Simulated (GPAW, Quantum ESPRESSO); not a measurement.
# O K-edge XANES of KClO3 (R3m)

Aim: the O K edge of KClO3 (R3m) by two routes, a Lanczos recursion (XSpectra) and a sum over empty bands (GPAW), to see which features are robust.

Main program and level: Quantum ESPRESSO 7.5; core-hole supercells, plane-wave PAW LDA (first program; GPAW 26.7.0 follows as the second).

### 1. Set-up

The structure is trigonal, space group R3m (No. 160). The conventional cell has a = 5.824 Å, b = 5.824 Å, c = 9.105 Å, α = 90.00°, β = 90.00°, γ = 120.00°. Nearest to K lie 9 O at 2.92 to 3.06 Å. Cl has 3 O at 1.51 Å nearest. Nearest to O lie 1 Cl at 1.51 Å and 3 K at 2.92 to 3.06 Å. Farther neighbours and most contacts between anions are not listed.

### 2. The field without a hole (Quantum ESPRESSO)

A plain self-consistent run shows whether there is a gap, which decides the set-up of the core-hole run.

Input file scf.in:

```
&control
   calculation='scf', prefix='x', pseudo_dir='../pp', outdir='tmp', tprnfor=.true.
/
&system
   ibrav=0, nat=5, ntyp=4, nbnd=21
   ecutwfc=50, ecutrho=360
   occupations='smearing', smearing='mv', degauss=0.015
/
&electrons
   conv_thr=5.0e-08, electron_maxstep=120
   mixing_beta=0.5
/
ATOMIC_SPECIES
K 1.0 K.lda-spn-kjpaw.UPF
Cl 1.0 Cl.lda-nl-kjpaw.UPF
O3 1.0 O.lda-n-kjpaw.UPF
O 1.0 O.lda-n-kjpaw.UPF
CELL_PARAMETERS angstrom
  2.91200820 1.68124872 3.03490340
  -2.91200820 1.68124872 3.03490340
  0.00000000 -3.36249744 3.03490340
ATOMIC_POSITIONS crystal
K    0.98146300 0.98146300 0.98146300
Cl   0.48913600 0.48913600 0.48913600
O3   0.41275200 0.41275200 0.82886100
O    0.41275200 0.82886100 0.41275200
O    0.82886100 0.41275200 0.41275200
K_POINTS automatic
6 6 6 0 0 0
```

Input file K.lda-spn-kjpaw.ld1.in:

```
&input
   title='K', zed=19., rel=1, iswitch=3, dft='PZ',
   config='[Ar] 4s1 4p0 3d-1'
/
&inputp
   file_pseudopw='K.lda-spn-kjpaw.UPF', author='',
   lpaw=.true.,
   pseudotype=3,
   lloc=-1,
   rcloc=1.5,
   which_augfun='PSQ',
   rmatch_augfun_nc=.true.,
   nlcc=.true.,
   new_core_ps=.true.,
   rcore=1.0,
   tm=.true.,
   lgipaw_reconstruction=.true., use_paw_as_gipaw=.true.
/
6
3S  1  0  2.00  0.00  1.20  1.30  0.0
4S  2  0  1.00  0.00  1.20  1.30  0.0
3P  2  1  6.00  0.00  1.40  1.60  0.0
4P  3  1  0.00  0.00  1.40  1.60  0.0
3D  3  2  0.00  0.05  1.20  1.70  0.0
3D  3  2  0.00  1.00  1.20  1.70  0.0
```

Input file Cl.lda-nl-kjpaw.ld1.in:

```
&input
   title='Cl', zed=17., rel=1, iswitch=3, dft='PZ',
   config='[Ne] 3s2 3p5 3d-1'
/
&inputp
   file_pseudopw='Cl.lda-nl-kjpaw.UPF', author='',
   lpaw=.true.,
   pseudotype=3,
   lloc=2,
   which_augfun='PSQ',
   rmatch_augfun_nc=.true.,
   nlcc=.true.,
   new_core_ps=.true.,
   rcore=1.3,
   tm=.true.,
   lgipaw_reconstruction=.true., use_paw_as_gipaw=.true.
/
5
3S  1  0  2.00  0.00  1.20  1.30  0.0
3S  1  0  0.00  6.20  1.20  1.30  0.0
3P  2  1  5.00  0.00  1.30  1.60  0.0
3P  2  1  0.00  3.20  1.30  1.60  0.0
3D  3  2  0.00  1.50  1.10  1.10  0.0
```

Input file O.lda-n-kjpaw.ld1.in:

```
&input
   title='O', zed=8., rel=1, iswitch=3, dft='PZ',
   config='[He] 2s2 2p4'
/
&inputp
   file_pseudopw='O.lda-n-kjpaw.UPF', author='',
   lpaw=.true.,
   pseudotype=3,
   lloc=-1,
   rcloc=1.1,
   which_augfun='PSQ',
   rmatch_augfun_nc=.true.,
   nlcc=.true.,
   new_core_ps=.true.,
   rcore=0.7,
   tm=.true.,
   lgipaw_reconstruction=.true., use_paw_as_gipaw=.true.
/
4
2S  1  0  2.00  0.00  1.00  1.30  0.0
2S  1  0  0.00  1.00  1.00  1.30  0.0
2P  2  1  4.00  0.00  0.90  1.35  0.0
2P  2  1  0.00  0.05  0.90  1.35  0.0
```

Command:

```sh
$ OMP_NUM_THREADS=1 mpirun --oversubscribe --bind-to none -np 4 pw.x -nk 4 -in scf.in > scf.out
```

Log:

```text
     [... banner and references ...]
using ibrav=0 with symmetry is DISCOURAGED, use correct ibrav instead

     G-vector sticks info
     --------------------

     Using Slab Decomposition

     bravais-lattice index     =            0
     lattice parameter (alat)  =       8.5597  a.u.
     unit-cell volume          =     601.6131 (a.u.)^3
     number of atoms/cell      =            5
     number of atomic types    =            4
     number of electrons       =        34.00
     number of Kohn-Sham states=           21
     kinetic-energy cutoff     =      50.0000  Ry
     charge density cutoff     =     360.0000  Ry
     scf convergence threshold =      5.0E-08
     mixing beta               =       0.5000
     number of iterations used =            8  plain     mixing
     Exchange-correlation= SLA  PZ   NOGX NOGC
                           (   1   1   0   0   0   0   0)

     celldm(1)=   8.559652  celldm(2)=   0.000000  celldm(3)=   0.000000
     celldm(4)=   0.000000  celldm(5)=   0.000000  celldm(6)=   0.000000

     crystal axes: (cart. coord. in units of alat)
               a(1) = (   0.642888   0.371172   0.670020 )
               a(2) = (  -0.642888   0.371172   0.670020 )
               a(3) = (   0.000000  -0.742343   0.670020 )

     reciprocal axes: (cart. coord. in units 2 pi/alat)
               b(1) = (  0.777740  0.449029  0.497498 )
               b(2) = ( -0.777740  0.449029  0.497498 )
               b(3) = (  0.000000 -0.898057  0.497498 )

     ../pp/K.lda-spn-kjpaw.UPF
     Pseudo is Projector augmented-wave + core cor, Zval =  9.0
     Shape of augmentation charge: PSQ
     Using radial grid of 1165 points,  6 beta functions with:
                l(1) =   0
                l(2) =   0
                l(3) =   1
                l(4) =   1
                l(5) =   2
[...]
Q(r) pseudized with 0 coefficients

     PseudoPot. #2 for Cl:     Pseudo is Projector augmented-wave + core cor, Zval =  7.0

     ../pp/O.lda-n-kjpaw.UPF
     Pseudo is Projector augmented-wave + core cor, Zval =  6.0
     Shape of augmentation charge: PSQ
     Using radial grid of 1095 points,  4 beta functions with:
[...]
Q(r) pseudized with 0 coefficients

     ../pp/O.lda-n-kjpaw.UPF
     Pseudo is Projector augmented-wave + core cor, Zval =  6.0
     Shape of augmentation charge: PSQ
     Using radial grid of 1095 points,  4 beta functions with:
[...]
l(2) =   0
                l(3) =   1
                l(4) =   1
     Q(r) pseudized with 0 coefficients

     atomic species   valence    mass     pseudopotential
     K                 9.00     1.00000     K ( 1.00)
     Cl                7.00     1.00000     Cl( 1.00)
     O3                6.00     1.00000     O ( 1.00)
     O                 6.00     1.00000     O ( 1.00)

      2 Sym. Ops. (no inversion) found

   Cartesian axes

     site n.     atom                  positions (alat units)
         1        K      tau(   1) = (   0.0000000   0.0000000   1.9727990  )
         2        Cl     tau(   2) = (   0.0000000  -0.0000000   0.9831924  )
         3        O3     tau(   3) = (  -0.0000000  -0.3088957   1.1084573  )
         4        O      tau(   4) = (  -0.2675115   0.1544478   1.1084573  )
         5        O      tau(   5) = (   0.2675115   0.1544478   1.1084573  )

     number of k points=    68  Marzari-Vanderbilt smearing, width (Ry)=  0.0150
                       cart. coord. in units 2pi/alat
        k(    1) = (   0.0000000   0.0000000   0.0000000), wk =   0.0092593
        k(    2) = (   0.0000000  -0.1496762   0.0829163), wk =   0.0185185
        k(    3) = (   0.0000000  -0.2993524   0.1658326), wk =   0.0185185
        k(    4) = (   0.0000000   0.4490286  -0.2487489), wk =   0.0092593
        k(    5) = (  -0.1296234  -0.0748381   0.1658326), wk =   0.0370370
[...]
k =-0.0000 0.1497 0.1658 (  3605 PWs)   bands (ev):

[...]
k = 0.2592 0.0000 0.2487 (  3600 PWs)   bands (ev):

[...]
k =-0.1296 0.2245 0.2487 (  3600 PWs)   bands (ev):

[...]
k =-0.3889-0.3742-0.1658 (  3588 PWs)   bands (ev):

[...]
k = 0.5185-0.1497-0.1658 (  3588 PWs)   bands (ev):

[...]
k =-0.2592-0.2994-0.0829 (  3596 PWs)   bands (ev):

[...]
k = 0.3889-0.0748-0.0829 (  3596 PWs)   bands (ev):

[...]
k = 0.2592-0.0000 0.0000 (  3597 PWs)   bands (ev):

[...]
k =-0.0000 0.2994 0.3317 (  3586 PWs)   bands (ev):

[...]
k =-0.3889-0.5239-0.0829 (  3589 PWs)   bands (ev):

[...]
k = 0.6481-0.0748-0.0829 (  3589 PWs)   bands (ev):

[...]
k = 0.5185-0.0000-0.0000 (  3580 PWs)   bands (ev):

[...]
k =-0.0000-0.4490-0.4975 (  3596 PWs)   bands (ev):

[...]
k = 0.1296 0.0748 0.3317 (  3599 PWs)   bands (ev):

[...]
k =-0.5185-0.2994-0.0829 (  3581 PWs)   bands (ev):

[...]
k =-0.3889-0.2245 0.0000 (  3595 PWs)   bands (ev):

[...]
k =-0.2592-0.1497 0.0829 (  3600 PWs)   bands (ev):

[...]
k = 0.0000 0.1497 0.4146 (  3601 PWs)   bands (ev):

[...]
k =-0.5185-0.4490-0.0000 (  3581 PWs)   bands (ev):

[...]
k = 0.6481-0.2245-0.0000 (  3581 PWs)   bands (ev):

[...]
k =-0.3889-0.3742 0.0829 (  3589 PWs)   bands (ev):

[...]
k = 0.5185-0.1497 0.0829 (  3589 PWs)   bands (ev):

[...]
k =-0.2592-0.2994 0.1658 (  3592 PWs)   bands (ev):

[...]
k = 0.3889-0.0748 0.1658 (  3592 PWs)   bands (ev):

[...]
k =-0.0000-0.5987-0.4146 (  3585 PWs)   bands (ev):

[...]
k =-0.3889 0.3742-0.3317 (  3586 PWs)   bands (ev):

[...]
k =-0.1296-0.5239-0.3317 (  3586 PWs)   bands (ev):

[...]
k =-0.2592 0.4490-0.2487 (  3604 PWs)   bands (ev):

[...]
k = 0.0000-0.4490-0.2487 (  3577 PWs)   bands (ev):

[...]
k =-0.6481-0.3742 0.0829 (  3588 PWs)   bands (ev):

[...]
k =-0.5185-0.2994 0.1658 (  3584 PWs)   bands (ev):

[...]
1.6559   7.1746   7.4150   8.2971   9.5754

          k = 0.0000-0.7484-0.3317 (  3586 PWs)   bands (ev):

[...]
-4.8119  -4.4731  -4.3855  -1.0047  -0.9461   0.5614   0.6469   1.4775
     1.7340   6.9661   7.0183   7.7656   9.7823

          k =-0.5185 0.4490-0.2487 (  3584 PWs)   bands (ev):

   -25.4338 -22.1160 -16.9841 -16.9756  -9.3551  -9.1737  -9.1607  -8.8299
    -4.8698  -4.4948  -4.4078  -1.0663  -0.9264   0.4632   0.5932   1.3924
     1.7099   7.0762   7.2117   8.1394   9.7285

     the Fermi energy is     4.5277 ev

!    total energy              =    -308.50923874 Ry
     total all-electron energy =     -2570.251588 Ry
     estimated scf accuracy    <       0.00000003 Ry
     smearing contrib. (-TS)   =      -0.00000000 Ry
     internal energy E=F+TS    =    -308.50923874 Ry

     The total energy is F=E-TS. E is the sum of the following terms:
     one-electron contribution =     -86.81327903 Ry
     hartree contribution      =      59.00354018 Ry
     xc contribution           =     -39.96482927 Ry
     ewald contribution        =    -115.32833659 Ry
     one-center paw contrib.   =    -125.40633403 Ry

     convergence has been achieved in  12 iterations

     Forces acting on atoms (cartesian axes, Ry/au):

     atom    1 type  1   force =    -0.00000000   -0.00000333    0.00495515
     atom    2 type  2   force =     0.00000000   -0.00000126   -0.00715307
     atom    3 type  3   force =    -0.00000000    0.00055628    0.00073000
     atom    4 type  4   force =     0.00047612   -0.00027584    0.00073396
     atom    5 type  4   force =    -0.00047612   -0.00027584    0.00073396

     Total force =     0.008846     Total SCF correction =     0.000336

     XML data file, charge density, pseudopotentials, collected wavefunctions

=------------------------------------------------------------------------------=
   JOB DONE.
=------------------------------------------------------------------------------=
```

Elapsed: 31 s, on 4 MPI ranks of Arm Neoverse V1, shared host; peak memory 0.16 GiB.

Absorbing atoms carry a label of their own (element plus a letter or digit), as the spectrum program needs them as separate species.

The mesh shows a gap of 5.08 eV, so the hole is first treated in a charged cell, without the excited electron.

### 3. Spectrum without a core hole, O atom 3 (Quantum ESPRESSO)

This cheap baseline ignores the attraction of the hole: it shows the absorber's empty states as they are in the ground state.

The absorber has 1 Cl at 1.51 Å (terminal, site symmetry m).

Input file xspectra.in:

```
&input_xspectra
   calculation='xanes_dipole', edge='K'
   prefix='x', outdir='tmp', xiabs=3, xe0=4.3237
   xonly_plot=.false., x_save_file='xanes.sav'
   xniter=3000, xcheck_conv=20, xerror=0.005
   xcoordcrys=.false., xepsilon(1)=1, xepsilon(2)=0, xepsilon(3)=0
/
&plot
   xnepoint=413, xemin=-10, xemax=45, terminator=.true., cut_occ_states=.true.
   xgamma=0.4
/
&pseudos
   filecore='../O.wfc'
/
&cut_occ
   cut_desmooth=0.1, cut_stepl=0.05, cut_stepu=0.05, cut_ierror=1e-5
/
5 5 5 0 0 0
```

Command:

```sh
$ OMP_NUM_THREADS=1 mpirun --oversubscribe --bind-to none -np 4 xspectra.x -nk 4 -in xspectra.in > xspectra.out
```

Log:

```text
     [... banner and references ...]
Reading input_file

     calculation: xanes_dipole

     xepsilon  [cartesian coordinates]:   1.000000   0.000000   0.000000

     xonly_plot: FALSE
        => complete calculation: Lanczos + spectrum plot

     filecore (core-wavefunction file): ../O.wfc

     main plot parameters:
        cut_occ_states: TRUE
        gamma_mode:  constant
        -> using xgamma [eV]:  0.40
        xemin [eV]: -10.00
        xemax [eV]:  45.00
        xnepoint:  413
        xe0 [eV]:   4.323700 (energy zero read in input file)

[...]
Results of STEP 1 successfully written in x_save_file
     x_save_file name:
     ->  xanes.sav
     x_save_file version:  2

     ... End STEP 1 ...

     ... Begin STEP 2 ...

     The spectrum is calculated using the following parameters:
        xe0 [eV]:    4.3237
        the occupied states are elimintate from the spectrum
        xemin [eV]: -10.00
        xemax [eV]:  45.00
        xnepoint:  413
        constant broadening parameter [eV]:    0.400
        Core level energy [eV]:  -543.1
         (from electron binding energy of neutral atoms in X-ray data booklet)

     Cross-section successfully written in xanes.dat

     ... End STEP 2 ...

                                END JOB XSpectra
```

Elapsed: 83 s, on 4 MPI ranks; peak memory 0.12 GiB.

The O K spectrum, O atom 3, no core hole (energy from the lowest empty level; intensity scaled to a mean of 1 over the first 20 eV; the points at xe0, where the cut of filled states can leave a spike, are interpolated; polarised curves are means over the symmetry-equivalent atoms):

```tsv
E (eV)	isotropic	ε ⊥ c	ε ∥ c
-2.0	0.12	0.12	0.11
-1.5	0.17	0.17	0.16
-1.0	0.26	0.26	0.25
-0.5	0.47	0.46	0.48
0.0	1.13	1.08	1.22
0.5	2.35	2.25	2.54
1.0	2.56	2.59	2.48
1.5	2.75	3.11	2.02
2.0	2.54	3.14	1.33
2.5	1.43	1.62	1.03
3.0	0.89	0.96	0.74
3.5	0.96	1.10	0.70
4.0	0.99	1.17	0.63
4.5	1.06	1.29	0.60
5.0	1.35	1.66	0.73
5.5	1.05	1.28	0.59
6.0	0.72	0.85	0.45
6.5	0.75	0.86	0.52
7.0	0.79	0.84	0.70
7.5	0.87	0.85	0.91
8.0	0.75	0.71	0.82
8.5	0.66	0.64	0.69
9.0	0.79	0.78	0.80
9.5	1.11	1.13	1.06
10.0	1.09	1.08	1.10
10.5	0.98	0.88	1.18
11.0	0.93	0.78	1.24
11.5	0.87	0.70	1.20
12.0	0.72	0.62	0.92
12.5	0.59	0.58	0.60
13.0	0.61	0.64	0.54
13.5	0.58	0.61	0.51
14.0	0.59	0.65	0.46
14.5	0.60	0.66	0.48
15.0	0.56	0.63	0.41
15.5	0.69	0.77	0.52
16.0	0.64	0.67	0.58
16.5	0.62	0.60	0.67
17.0	0.66	0.60	0.78
17.5	0.75	0.66	0.94
18.0	0.79	0.71	0.94
18.5	0.77	0.74	0.83
19.0	0.76	0.77	0.73
19.5	0.82	0.85	0.75
20.0	0.78	0.79	0.76
20.5	0.78	0.78	0.76
21.0	0.89	0.90	0.85
21.5	0.86	0.85	0.89
22.0	0.76	0.75	0.78
22.5	0.68	0.68	0.68
23.0	0.64	0.66	0.60
23.5	0.63	0.63	0.62
24.0	0.55	0.56	0.55
24.5	0.53	0.54	0.53
25.0	0.51	0.55	0.43
25.5	0.54	0.60	0.43
26.0	0.55	0.61	0.44
26.5	0.51	0.54	0.44
27.0	0.50	0.52	0.46
27.5	0.56	0.57	0.52
28.0	0.55	0.56	0.53
28.5	0.56	0.57	0.54
29.0	0.54	0.56	0.51
29.5	0.52	0.56	0.45
30.0	0.47	0.50	0.43
30.5	0.46	0.48	0.43
31.0	0.47	0.47	0.46
31.5	0.46	0.46	0.46
32.0	0.46	0.46	0.46
```

Main maxima below 24 eV (height): 1.6 eV (2.79), 3.7 eV (1.03), 5.1 eV (1.37), 7.5 eV (0.87), 9.8 eV (1.17) and 21.1 eV (0.90). A K edge sees empty p states on the absorber.

### 4. Another broadening

The final state's lifetime shortens with energy, so measured features broaden above the edge; the saved Lanczos coefficients are redrawn with a width that grows.

Input file xspectra_plot.in:

```
&input_xspectra
   calculation='xanes_dipole', edge='K'
   prefix='x', outdir='tmp', xiabs=3, xe0=4.3237
   xonly_plot=.true., x_save_file='xanes.sav'
   xniter=3000, xcheck_conv=20, xerror=0.005
   xcoordcrys=.false., xepsilon(1)=1, xepsilon(2)=0, xepsilon(3)=0
/
&plot
   xnepoint=413, xemin=-10, xemax=45, terminator=.true., cut_occ_states=.true.
   gamma_mode='variable', gamma_energy(1)=4, gamma_energy(2)=25, gamma_value(1)=0.3, gamma_value(2)=2.5
/
&pseudos
   filecore='../O.wfc'
/
&cut_occ
   cut_desmooth=0.1, cut_stepl=0.05, cut_stepu=0.05, cut_ierror=1e-5
/
5 5 5 0 0 0
```

Command:

```sh
$ OMP_NUM_THREADS=1 xspectra.x -in xspectra_plot.in > xspectra_plot.out
```

Log:

```text
     [... banner and references ...]
Reading input_file
     -------------------------------------------------------------------------

     calculation: xanes_dipole

     xonly_plot: TRUE
        => only the spectrum plot

     main plot parameters:
        cut_occ_states: TRUE
        gamma_mode:  variable
        -> first, constant up to point ( 4.00, 0.30) [eV]
        -> then, linear up to point (25.00, 2.50) [eV]
        -> finally, constant up to xemax
        xemin [eV]: -10.00
        xemax [eV]:  45.00
        xnepoint:  413
[...]
xemin [eV]: -10.00
        xemax [eV]:  45.00
        xnepoint:  413
        energy-dependent broadening parameter:
         -> first, constant up to point ( 4.00, 0.30) [eV]
         -> then, linear up to point (25.00, 2.50) [eV]
         -> finally, constant up to xemax
        Core level energy [eV]:  -543.1
         (from electron binding energy of neutral atoms in X-ray data booklet)

     Cross-section successfully written in xanes.dat

     -------------------------------------------------------------------------
                                END JOB XSpectra
     -------------------------------------------------------------------------
[key lines of the parts left out:]
Fermi level [eV]:   1.7819
```

It took 5.7 s on 1 MPI rank; peak memory 0.05 GiB.

With a Lorentzian half width 0.3 eV up to 4 eV, rising linearly to 2.5 eV at 25 eV (counted from xe0, 2.5 eV below the zero used here), the maxima are 0.5 eV (2.70), 1.6 eV (2.95), 4.9 eV (1.16), 9.9 eV (0.90) and 19.5 eV (0.70).

### 5. Supercell without a hole, the energy reference (Quantum ESPRESSO)

The photon energy needs a difference of total energies, so the cell and mesh of the coming hole run are first run without a hole.

Input file scf.in:

```
&control
   calculation='scf', prefix='x', pseudo_dir='../pp', outdir='tmp', tprnfor=.true.
/
&system
   ibrav=0, nat=20, ntyp=3, nbnd=72
   ecutwfc=50, ecutrho=360
   occupations='fixed'
/
&electrons
   conv_thr=2.0e-07, electron_maxstep=120
   mixing_beta=0.5
/
ATOMIC_SPECIES
K 1.0 K.lda-spn-kjpaw.UPF
Cl 1.0 Cl.lda-nl-kjpaw.UPF
O 1.0 O.lda-n-kjpaw.UPF
CELL_PARAMETERS angstrom
  -5.82401640 -3.36249744 3.03490340
  5.82401640 -3.36249744 3.03490340
  0.00000000 6.72499487 3.03490340
ATOMIC_POSITIONS crystal
K    0.98146300 0.98146300 0.98146300
K    0.48146300 0.48146300 0.98146300
K    0.48146300 0.98146300 0.48146300
K    0.98146300 0.48146300 0.48146300
Cl   0.48913600 0.48913600 0.48913600
Cl   0.98913600 0.98913600 0.48913600
Cl   0.98913600 0.48913600 0.98913600
Cl   0.48913600 0.98913600 0.98913600
O    0.62080650 0.62080650 0.41275200
O    0.12080650 0.12080650 0.41275200
O    0.12080650 0.62080650 0.91275200
O    0.62080650 0.12080650 0.91275200
O    0.62080650 0.41275200 0.62080650
O    0.12080650 0.91275200 0.62080650
O    0.12080650 0.41275200 0.12080650
O    0.62080650 0.91275200 0.12080650
O    0.41275200 0.62080650 0.62080650
O    0.91275200 0.12080650 0.62080650
O    0.91275200 0.62080650 0.12080650
O    0.41275200 0.12080650 0.12080650
K_POINTS automatic
3 3 3 0 0 0
```

Command:

```sh
$ OMP_NUM_THREADS=1 mpirun --oversubscribe --bind-to none -np 4 pw.x -nk 4 -in scf.in > scf.out
```

Log:

```text
     [... banner and references ...]
[banner, memory and clock lines left out]
Found identity + ( -0.5000 -0.5000  0.0000) symmetry
     This is a supercell, fractional translations are disabled
     using ibrav=0 with symmetry is DISCOURAGED, use correct ibrav instead

     G-vector sticks info

     bravais-lattice index     =            0
     lattice parameter (alat)  =      13.9426  a.u.
     unit-cell volume          =    2406.4524 (a.u.)^3
     number of atoms/cell      =           20
[...]
Forces acting on atoms (cartesian axes, Ry/au):

     atom    1 type  1   force =     0.00000000   -0.00000000    0.00496269
     atom    2 type  1   force =    -0.00000000   -0.00000415    0.00497274
     atom    3 type  1   force =    -0.00000360    0.00000208    0.00497274
[...]
atom   19 type  3   force =    -0.00052632   -0.00030541    0.00072290
     atom   20 type  3   force =    -0.00054212   -0.00031299    0.00071865

     Total force =     0.017700     Total SCF correction =     0.000649

     XML data file, charge density, pseudopotentials, collected wavefunctions
[key lines of the parts left out:]
!    total energy              =   -1234.03688961 Ry
convergence has been achieved in  19 iterations
```

Run time: 2.7 min. Hardware: 4 MPI ranks; peak memory 0.51 GiB.

Reference energy: -139880.217 eV with the cores included.

(Continued in part 2 of 6.)

[Banner, clock and machine lines of the logs are left out without a mark of their own.]

[Logs are printed without paths, hosts, clocks, repeated set-up lines and the standing remarks that a program may print on its own settings, such as how far it seeks lower states.]

[Hosts, paths, dates, database ids (printed as entryN), source tags and the programs' standing remarks are cut or masked in the printed files.]

[Lists of maxima count a maximum above −3 eV only where it reaches 4 % of the highest in the window and stands out from its surroundings by 2 % of it (1.5 % where it reaches 55 %); shoulders and weaker maxima are passed over, and of the rest the first, up to two pre-edge ones and the few strongest are named.]
